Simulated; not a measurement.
# Charge state +1 of V_F in YOF (R-3m)

Aim: the structure, spin and electronic states of V_F in YOF (R-3m) with charge +1. The model is a cell of 108 host atoms with 1 F taken out.

Method: plane-wave PAW DFT, PBEsol, PBE0 form with 0.288 exact exchange and HSE06 form with 0.3 exact exchange; relaxation and single points of a defect supercell at fixed charge in a uniform background.

## (1) Set-up

The cell holds 107 atoms: 36 Y, 36 O and 35 F. Its edges and angles: a = 11.374 Å, b = 11.374 Å, c = 13.358 Å, α = 73.5°, β = 73.5°, γ = 60.0°. It derives from YOF (space group R-3m). Nearest the centre at fractional (0.623, 0.290, 0.695): Y90 at 2.43 Å, Y78 at 2.43 Å, Y54 at 2.43 Å, Y44 at 2.44 Å, F95 at 2.59 Å, F83 at 2.59 Å, F59 at 2.59 Å, O81 at 2.72 Å. The cell carries charge +1.

Screening for the image-charge correction: ε∞ = (3.56, 3.56, 3.30), ε0 = (13.89, 13.89, 13.36), computed on the host (DFPT, PBEsol).

The cell's shortest repeat is 11.4 Å.

## (2) Relaxation, PBEsol

Random displacements of about 0.08 Å break the site symmetry at the start, so that the relaxation can reach a distorted minimum if there is one. Forces are taken at the zone centre alone. The cell holds 1 electron fewer than the neutral one, with a uniform background that keeps it neutral on the whole.

The input, qp1.relax/input.yaml:

```yaml
crystal:
  lattice:
    - [-1.89562116, 3.28331216, 0.0]
    - [-3.79124232, 0.0, 0.0]
    - [-1.89562116, 1.09443739, 6.3103956]
  atoms:
    - { symbol: "Y", position: [0.258899, 0.258899, 0.223303] }
    - { symbol: "Y", position: [0.741101, 0.741101, 0.776697] }
    - { symbol: O, position: [0.378381, 0.378381, 0.864857] }
    - { symbol: O, position: [0.621619, 0.621619, 0.135143] }
    - { symbol: F, position: [0.869838, 0.869838, 0.390486] }
    - { symbol: F, position: [0.130162, 0.130162, 0.609514] }
  supercell: [3, 3, 2]
  defects: [{ vacancy: 46 }]
total_charge: 1
basis:
  ecutwfc: 420
  xc_grid: 2
hamiltonian:
  xc: pbesol
kpoints:
  mp_grid: { grid: [1, 1, 1] }
scf:
  occupations: { method: fixed }
  max_iter: 80
output:
  forces: true
  charged_corrections:
    epsilon: [3.56, 3.56, 3.3]
    static_epsilon: [13.89, 13.89, 13.36]
    defect_position: [0.623159, 0.289826, 0.695783]
relax:
  f_tol: 0.02
  max_steps: 60
  random_displacement: { amplitude: 0.08, seed: 1381 }
checkpoint:
  write: "../qp1.relax.run"
  compress: false
  write_wavefunctions: true
  write_every: 100000
```

Run with:

```
> dft run input.yaml --threads 32 --pin off --max-ram 131891MiB --backend cuda --events-out ev --progress --plain --runs-dir out
```

Numbers of over 12 decimals in the logs are rounded to 6 here.

Log:

```text
[... repeated set-up lines and file paths are left out, and long positions are rounded to six places ...]
Engine: dft, aarch64-unknown-linux-gnu
Pseudopotentials: kind: paw
Pseudopotential: Y, paw, valence charge 11, recommended cutoff 420 eV (normal), Y.paw
Pseudopotential: O, paw, valence charge 6, recommended cutoff 420 eV (normal), O.paw
Pseudopotential: F, paw, valence charge 7, recommended cutoff 420 eV (normal), F.paw
Functional definition: PBEsol
  exchange = pbesol_x
  correlation = pbesol_c
device memory: the entry about to start is reckoned to put 4.3 GiB on a device that reports 182.5 GiB free
GPU FFT provider: cuFFT
GPU libraries: cuBLAS 13.8.1, cuFFT 12.4.0, cuSOLVER 12.3.2
GPU matrix products: emulated (plane waves: as basis.precision tells), large ones in fixed point in workspaces of 1.00 GiB
Crystal: 107 atoms, lattice volume = 1413.913 Å³
Basis set: ecut = 420 eV, 27563 PW (Γ), exchange–correlation on 160×160×180 points (8 copies of the dense FFT grid, shifted against one another)
Bands: 535, of which v1, the nominal top of the filled ones, is band 428 counted from 1 (427 counted from 0)
Symmetry: 1 space group operations
k-points: 1
Non-local potential: Y, projectors of the file, l = 0: 3, l = 1: 2, l = 2: 2, l = 3: 1
Non-local potential: O, projectors of the file, l = 0: 2, l = 1: 2, l = 2: 1
Non-local potential: F, projectors of the file, l = 0: 2, l = 1: 2, l = 2: 1
PAW form: soft (Blöchl's): semilocal exchange-correlation on the pseudo side does not see the compensation charge
PAW frozen core: Y, regenerated for the run's functional, and the local potential with it (the file was generated under x = pbe(κ = 0.804, μ = 0.219515), c = pbe(β = 0.066725))
PAW frozen core: O, regenerated for the run's functional, and the local potential with it (the file was generated under x = pbe(κ = 0.804, μ = 0.219515), c = pbe(β = 0.066725))
PAW frozen core: F, regenerated for the run's functional, and the local potential with it (the file was generated under x = pbe(κ = 0.804, μ = 0.219515), c = pbe(β = 0.066725))
PAW one-centre angular grid: Y, 590 points (default); XC on 64 Gauss nodes
PAW one-centre angular grid: O, 110 points (default); XC on 64 Gauss nodes
PAW one-centre angular grid: F, 110 points (default); XC on 64 Gauss nodes
Initial density: superposition of atomic densities (neutral atoms scaled as one to the charged cell's electrons: chi_scale 0, normalization atom), corrected by the library's trained network
Initial wavefunctions: pseudopotential atomic-orbital guess
GPU buffer pool allocated for 576000 grid points (all kernels)
GPU transforms: local potential and band sums: pruned to the plane-wave sphere, on 75×75×90
Functional: x = pbesol(κ = 0.804, μ = 0.123457), c = pbesol(β = 0.046)
SCF iter   1: F=—  HF=-185065.687996 eV  |Δ(HF+E_count)|=         —  Δρ=1.39e-2  dr2=2.41e0  Hψ=1448
preconditioner: auto → Resta (q_TF=auto, 2.509 Å⁻¹)  ε∞=3.7  [insulator: Δε(μ)=2.386 eV  Ē_g=16.767 eV  n_scr=372 (ndim 8)  ℏωp=27.7 eV  f_vac=0.055  ε∞_Penn≈3.7]
SCF iter   2: F=—  HF=-185065.128219 eV  |Δ(HF+E_count)|=   5.60e-1  Δρ=3.68e-3  dr2=2.36e-1  Hψ=823
SCF iter   3: F=—  HF=-185065.095497 eV  |Δ(HF+E_count)|=   3.27e-2  Δρ=1.52e-3  dr2=7.53e-2  Hψ=676
SCF iter   4: F=—  HF=-185065.092080 eV  |Δ(HF+E_count)|=   3.42e-3  Δρ=1.41e-3  dr2=2.66e-2  Hψ=865
SCF iter   5: F=—  HF=-185065.085057 eV  |Δ(HF+E_count)|=   7.02e-3  Δρ=2.17e-4  dr2=1.27e-3  Hψ=792
SCF iter   6: F=—  HF=-185065.086359 eV  |Δ(HF+E_count)|=   1.30e-3  Δρ=9.47e-5  dr2=1.44e-4  Hψ=965
SCF iter   7: F=—  HF=-185065.086447 eV  |Δ(HF+E_count)|=   8.77e-5  Δρ=8.70e-5  dr2=8.62e-5  Hψ=822
SCF iter   8: F=-185065.086439 eV  HF=-185065.086437 eV  |Δ(HF+E_count)|=   9.55e-6  Δρ=1.20e-5  dr2=2.13e-6  Hψ=1648
SCF 1 converged in 8 iterations: F = -185065.086439 eV  dr2 = 2.13e-6
  greatest PAW one-centre occupation: 0.993 electrons in one spin orbital (limit 2), on the Y atom at site 31 (counted from 0), in its partial waves of l = 0
relax step   1: F+E_penalty+E_count = -185065.08643867 eV  Δ(F+E_penalty+E_count) = +0.000e0 eV  max|allowed force component| = 2.322e0 eV/Å  Δτ_max = 0.0000 Å  (8 SCF iters, dr2 threshold 1.00e-5 eV, accepted)
[... the SCF cycles and remarks between the steps are left out from here to the last step ...]
relax step   2: F+E_penalty+E_count = -185069.01369563 eV  Δ(F+E_penalty+E_count) = -3.927e0 eV  max|allowed force component| = 1.165e0 eV/Å  Δτ_max = 0.1921 Å  (7 SCF iters, dr2 threshold 1.00e-4 eV, accepted)
relax step   3: F+E_penalty+E_count = -185069.93191035 eV  Δ(F+E_penalty+E_count) = -9.182e-1 eV  max|allowed force component| = 2.958e-1 eV/Å  Δτ_max = 0.2000 Å  (6 SCF iters, dr2 threshold 8.49e-5 eV, accepted)
relax step   4: F+E_penalty+E_count = -185070.01995674 eV  Δ(F+E_penalty+E_count) = -8.805e-2 eV  max|allowed force component| = 2.994e-2 eV/Å  Δτ_max = 0.0735 Å  (6 SCF iters, dr2 threshold 5.64e-6 eV, accepted)
SCF iter   1: F=—  HF=-185070.021151 eV  |Δ(HF+E_count)|=         —  Δρ=3.75e-4  dr2=1.33e-3  Hψ=1110
SCF iter   2: F=—  HF=-185070.020831 eV  |Δ(HF+E_count)|=   3.21e-4  Δρ=1.74e-4  dr2=2.96e-4  Hψ=659
SCF iter   3: F=—  HF=-185070.020721 eV  |Δ(HF+E_count)|=   1.10e-4  Δρ=5.73e-5  dr2=3.66e-5  Hψ=811
SCF iter   4: F=—  HF=-185070.020713 eV  |Δ(HF+E_count)|=   7.57e-6  Δρ=1.77e-5  dr2=3.26e-6  Hψ=825
SCF iter   5: F=—  HF=-185070.020714 eV  |Δ(HF+E_count)|=   4.14e-7  Δρ=5.89e-6  dr2=4.19e-7  Hψ=673
SCF iter   6: F=-185070.020714 eV  HF=-185070.020714 eV  |Δ(HF+E_count)|=   4.09e-8  Δρ=2.77e-6  dr2=9.08e-8  Hψ=1602
SCF 5 converged in 6 iterations: F = -185070.020714 eV  dr2 = 9.08e-8
relax step   5: F+E_penalty+E_count = -185070.02071363 eV  Δ(F+E_penalty+E_count) = -7.569e-4 eV  max|allowed force component| = 4.753e-3 eV/Å  Δτ_max = 0.0070 Å  (6 SCF iters, accepted)
NSCF: frozen V_eff on 1 k-points
the band table was solved once a step of the walk had ended and its energy, with any forces and stress, was formed, with the checks that follow a solve (2640 applications of the Hamiltonian). They found nothing against the state; [...]
SCF converged after 6 iterations
Free energy (F): -185070.020714 eV
Harris-Foulkes:  -185070.020714 eV  (|F-HF|=1.30e-8)
Internal energy: -185070.020714 eV  (E = F + TS)
E sigma→0 (E₀):  -185070.020714 eV
Fermi energy:    8.054342 eV
--- Per-component energies (eV) ---
  E_band       = -3824.756271
  E_kinetic    = 24559.134223
  E_local      = -49137.426990  (includes V_loc(G=0)·N_el)
  E_nonlocal   = 6153.310224
  E_hartree    = 17151.095675
  E_xc         = -11632.612587
  E_vxc        = -14150.697214  (∫ρ·V_xc dr)
  E_paw        = -112103.733213  (= ΣΔE_a)
  E_vpaw       = -5551.440903  (= ΣTr[D̂ρ^β])
  E_aug_tail   = 0.159829  (compensation charges beyond the density's cutoff)
  E_ewald      = -60068.059551
  E_core_change = 8.111677  (= ΣΔE_core)
  E_smearing   = -0.000000  (= −TS)
  E_closure    = 0.000000  (closes the sum)
  E_deformation_potential = 18.261910  (in the stress; not in F)
  Σ components = -185070.020714   (vs F -185070.020714, Δ=0.00e0)
--- Forces (eV/Å), atoms counted from 1 ---
  atom   1  Y      0.00032182     0.00005536     0.00259900
  atom   2  Y     -0.00014611    -0.00045957     0.00139717
  [... 4 atoms left out ...]
  [... 101 more lines of this table ...]
  max |Σ_I F_I| component: 1.79e-5 eV/Å
--- Charged-cell corrections in eV (Makov–Payne, q = +1.000 e, ε = [13.890, 13.890, 13.360]) ---
  F (periodic)     = -185070.020714  (uncorrected; the corrections below are reported, never added to it)
  E_corr1          = +0.132248  (monopole, q²α_M/2ε̄L, of the cell on which ε is isotropic)
  F Makov-Payne    = -185069.888466  (F + E_corr1; no measured alignment; for a localised charge, not one spread in a band: unchecked)
  no potential alignment in this run, which stands beside a crystal: run the host's input off dft write-host-input, and read the two finished runs by dft place-levels (neither reads a slab, a wire or a sheet, whose cell leaves a vacuum)
--- Band table (eV) ---
  k-point 0: bands = ["-31.5399", "-31.5137", "-31.4961", "-31.4958", "-31.4606", "-31.4561", "-31.4419", "-31.4409", "-31.4358", [... rest cut ...]
--- Relaxed structure (5 steps of the walk, 5 accepted, 0 SCFs on fresh bases) ---
  F+E_penalty+E_count = -185070.02071363 eV   max|allowed force component| = 4.753e-3 eV/Å
  atoms:
    - { symbol: Y, position: [0.085998, 0.086289, 0.112330] }
    - { symbol: Y, position: [0.246272, 0.246733, 0.389414] }
    [... 4 atoms left out ...]
  [... 101 more lines of this table ...]
```

Wall time 4.2 s (1 × NVIDIA GB200 with 32 threads of Arm Neoverse V2, shared host); peak memory 1.7 GiB; 18 s of CPU time.

Relaxation path:

```
step  energy less that of the first step (eV)  largest force component (eV/Å)
   1                                   0.0000                          2.3222
   2                                  -3.9273                          1.1654
   3                                  -4.8455                          0.2958
   4                                  -4.9335                          0.0299
   5                                  -4.9343                          0.0048
```

The atoms that moved most (Å, from the sites as typed, ahead of the random displacement, the mean shift of all atoms taken out):

```
atom      dx      dy      dz  length
 F95   0.252  -0.145  -0.171   0.337
 F59   0.002   0.290  -0.169   0.336
 F83  -0.249  -0.146  -0.168   0.334
 Y44  -0.001   0.000   0.126   0.126
 O46  -0.082   0.047   0.069   0.117
 O57   0.080   0.046   0.068   0.115
 O81   0.000  -0.092   0.068   0.115
 Y90  -0.085   0.049  -0.038   0.105
```

The largest force component ends at 0.0048 eV/Å, within the tolerance of 0.02 eV/Å. The energy fell by 4.93 eV, counted from the randomly displaced start.

The atoms nearest to the centre after the run:

```
atom  distance (Å)
 F95         2.246
 F59         2.253
 F83         2.254
 Y90         2.533
 Y78         2.537
 Y54         2.538
 Y44         2.559
 O81         2.604
 O57         2.604
 O46         2.606
```

## (3) Levels and charges at this geometry

Defect states can disperse in a cell of this size, so the energy is taken again at a 2×2×2 shifted mesh, on the relaxed structure. This run also reports how far each state near the gap is spread.

The sampling is now a 2×2×2 shifted mesh.

The input, qp1.semi/input.yaml:

```yaml
crystal:
  checkpoint: "../qp1.relax.run"
  host: checkpoint
total_charge: 1
basis:
  ecutwfc: 420
  xc_grid: 2
hamiltonian:
  xc: pbesol
kpoints:
  mp_grid: { grid: [2, 2, 2], shift: [0.5, 0.5, 0.5] }
scf:
  occupations: { method: fixed }
  max_iter: 80
output:
  forces: true
  charged_corrections:
    epsilon: [3.56, 3.56, 3.3]
    static_epsilon: [13.89, 13.89, 13.36]
    defect_position: [0.623159, 0.289826, 0.695783]
  eigenvalues: true
  eigenstates: { localisation: true }
checkpoint:
  read: "../qp1.relax.run"
  write: "../qp1.semi.run"
  compress: false
  write_wavefunctions: false
  write_every: 100000
```

Log:

```text
[...]
crystal.checkpoint: the structure is that of <dir>, a `relax` run, at its step 5: its result, under pbesol at a charge of 1 e; 107 atoms read, 0 with a starting moment; crystal.structure_sha256 for this input is
[...]
GPU FFT provider: cuFFT
GPU libraries: cuBLAS 13.8.1, cuFFT 12.4.0, cuSOLVER 12.3.2
[...]
Crystal: 107 atoms, lattice volume = 1413.913 Å³
Basis set: ecut = 420 eV, 27563 PW (Γ), exchange–correlation on 160×160×180 points (8 copies of the dense FFT grid, shifted against one another)
Bands: 535, of which v1, the nominal top of the filled ones, is band 428 counted from 1 (427 counted from 0)
Symmetry: 1 space group operations
[...]
k-points: 4 of 8 (time reversal used)
[...]
Stability of the state it starts from, as read at its close in the unpolarized treatment: not read negative (Ritz values of 1 − χ₀K, real part plus size of imaginary part, from 1.1 to 1.6, by its mixing steps under no symmetry)
[...]
GPU buffer pool allocated for 576000 grid points (all kernels)
[...]
iter 1 solved again at ethr=1.65e-8 eV; its pass at ethr=3.10e-3 eV (dr2=1.41e-4 eV) is discarded
[...]
SCF iter   6: F=-185070.023833 eV  HF=-185070.023833 eV  |Δ(HF+E_count)|=   4.22e-9  Δρ=1.11e-6  dr2=1.57e-8  Hψ=5735
SCF 1 converged in 6 iterations: F = -185070.023833 eV  dr2 = 1.57e-8
[...]
SCF converged after 6 iterations
Free energy (F): -185070.023833 eV
[...]
Internal energy: -185070.023833 eV  (E = F + TS)
E sigma→0 (E₀):  -185070.023833 eV
Fermi energy:    8.004592 eV
[...]
--- Forces (eV/Å), atoms counted from 1 ---
  atom   1  Y      0.00001146    -0.00035251     0.01432548
  atom   2  Y     -0.00052036    -0.00047720    -0.01031003
  [... 4 atoms left out ...]
  [... 101 more lines of this table ...]
  max |Σ_I F_I| component: 6.68e-6 eV/Å
[...]
F Makov-Payne    = n/a  (the rows are of the electrons' constant alone; dft place-levels tells what screens the charge)
[...]
--- Band table (eV) ---
[...]
```

Wall time 4.6 s (1 × NVIDIA GB200 with 32 threads); peak memory 2.2 GiB; 47 s of CPU time.

The column dr2 measures how far the density is from self-consistency, as an energy; F and HF (Harris–Foulkes) agree once it is small.

Under PBEsol at a 2×2×2 shifted mesh the largest force component on this structure is 0.02 eV/Å.

States next to the filling edge at the first k-point, on the run's own zero (eigenstates.tsv). The participation number counts the atoms that a state is spread over, of 107; bands count from 0.

```
spin  band  energy (eV)  occupation  participation  largest share on  share
both   422        7.810        2.00           39.5               O45   0.06
both   423        7.857        2.00           44.8               O80   0.03
both   424        7.969        2.00           22.0               O10   0.06
both   425        7.978        2.00           25.2               O15   0.05
both   426        8.003        2.00           22.5               O28   0.06
both   427        8.003        2.00           24.0               O99   0.06
both   428       12.998        0.00           43.3               Y90   0.04
both   429       13.027        0.00           36.7               Y78   0.05
both   430       13.063        0.00           43.9               Y44   0.03
both   431       13.067        0.00           46.5               Y44   0.03
both   432       13.258        0.00           43.8               F59   0.05
```

Under PBEsol at the first k-point of a 2×2×2 shifted mesh, the highest filled state is spread over 24 of 107 atoms, and the lowest empty one, 5.00 eV above it, is spread over 43 of 107 atoms.

[end of part 1 of 2]

[Logs are printed without paths, hosts, clocks, repeated set-up lines and the standing remarks that a program may print on its own settings, such as how far it seeks lower states.]

[Hosts, paths, dates, database ids (printed as entryN), source tags and the programs' standing remarks are cut or masked in the printed files.]

[A defect's name tells the site on which it was built; relaxed atoms can leave that site.]

[For some hosts the program warned that the k-mesh of the response run may be too coarse for force constants and the static dielectric constant; such warnings are not shown here.]
